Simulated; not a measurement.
## ZnS (F-43m): stress along the axis against strain, fitted and tested on a withheld row

The database entry behind the starting cell differs from later determinations by our own check (about 0.1 % short), so it need not match the best structure at ambient conditions.

System: ZnS (F-43m), 1 S and 1 Zn in the cell. From the study “ZnS (F-43m): modes against uniaxial strain along [001]”.

Method: DFT LDA, scalar-relativistic, plane waves, PAW; PAW set soft_1. Settings shared by all rows: cutoff 420 eV. The PAW files were made for PBE; the program adapts parts of them to the functional of the run, but their partial waves stay those of PBE, an approximation that was not tested in this session. Only the zone centre was solved, so an instability at another wavevector cannot show here.

Stress is positive in compression; energies are extrapolated to zero smearing, and E0 is that at rest; the edges not held and the atoms are relaxed in each cell.

The table, with one value held back:

```
strain (%)  stress along the axis (GPa)
        -4                        2.268
        -3                        1.746
        -2                        1.194
        -1                        0.613
         0                            ?
         1                       -0.638
         2                       -1.305
         3                       -2.000
         4                       -2.720
```

What stress along the axis should the row at strain = 0 % hold? Fit a suitable law to the other rows.

**Law.** Hooke's law makes the stress proportional to the strain at first, and higher-order elasticity bends the line, so a cubic is fitted; stress is positive in compression. In symbols, σ = c0 + c1 x + c2 x² + c3 x³, x in %, with stress along the axis in GPa.

**Fit.** Least squares on 8 rows gives c0 = 0.0014942, c1 = -0.62533, c2 = -0.014233 and c3 = 1.1448e-4.

```
strain (%)  computed      fit  computed − fit
        -4     2.268   2.2678          0.0002
        -3     1.746   1.7463         -0.0003
        -2     1.194   1.1943         -0.0003
        -1     0.613   0.6125          0.0005
         1    -0.638  -0.6380          0.0000
         2    -1.305  -1.3052          0.0002
         3    -2.000  -1.9995         -0.0005
         4    -2.720  -2.7202          0.0002
```

The slope at zero strain gives a Young’s modulus of −100 c1 = 62.5 GPa along [001].

**Prediction.** At strain = 0 % the law predicts 0.0015 GPa. The computed value is -0.006 GPa, 0.0075 below the prediction. The row lies between fitted rows, so this is an interpolation. The miss is 23 times the rms residual of the fit, 0.0003.

Measured cost of this study's runs, whether or not they are used above (LDA, ZnS, 2 atoms, cutoff 420 eV), all on 4 threads of Arm Neoverse V1, shared host:

| run | k-mesh | runs | wall time |
| --- | --- | --- | --- |
| cell relaxation | 10×10×10 | 1 | 4.4 s |
| cell relaxation | 12×12×12 | 9 | 3.8 to 11 s each |
| DFPT phonons | 12×12×12 | 9 | 32 s to 1.9 min each |

[Logs are printed without paths, hosts, clocks, repeated set-up lines and the standing remarks that a program may print on its own settings, such as how far it seeks lower states.]

[Hosts, paths, dates, database ids (printed as entryN), source tags and the programs' standing remarks are cut or masked in the printed files.]
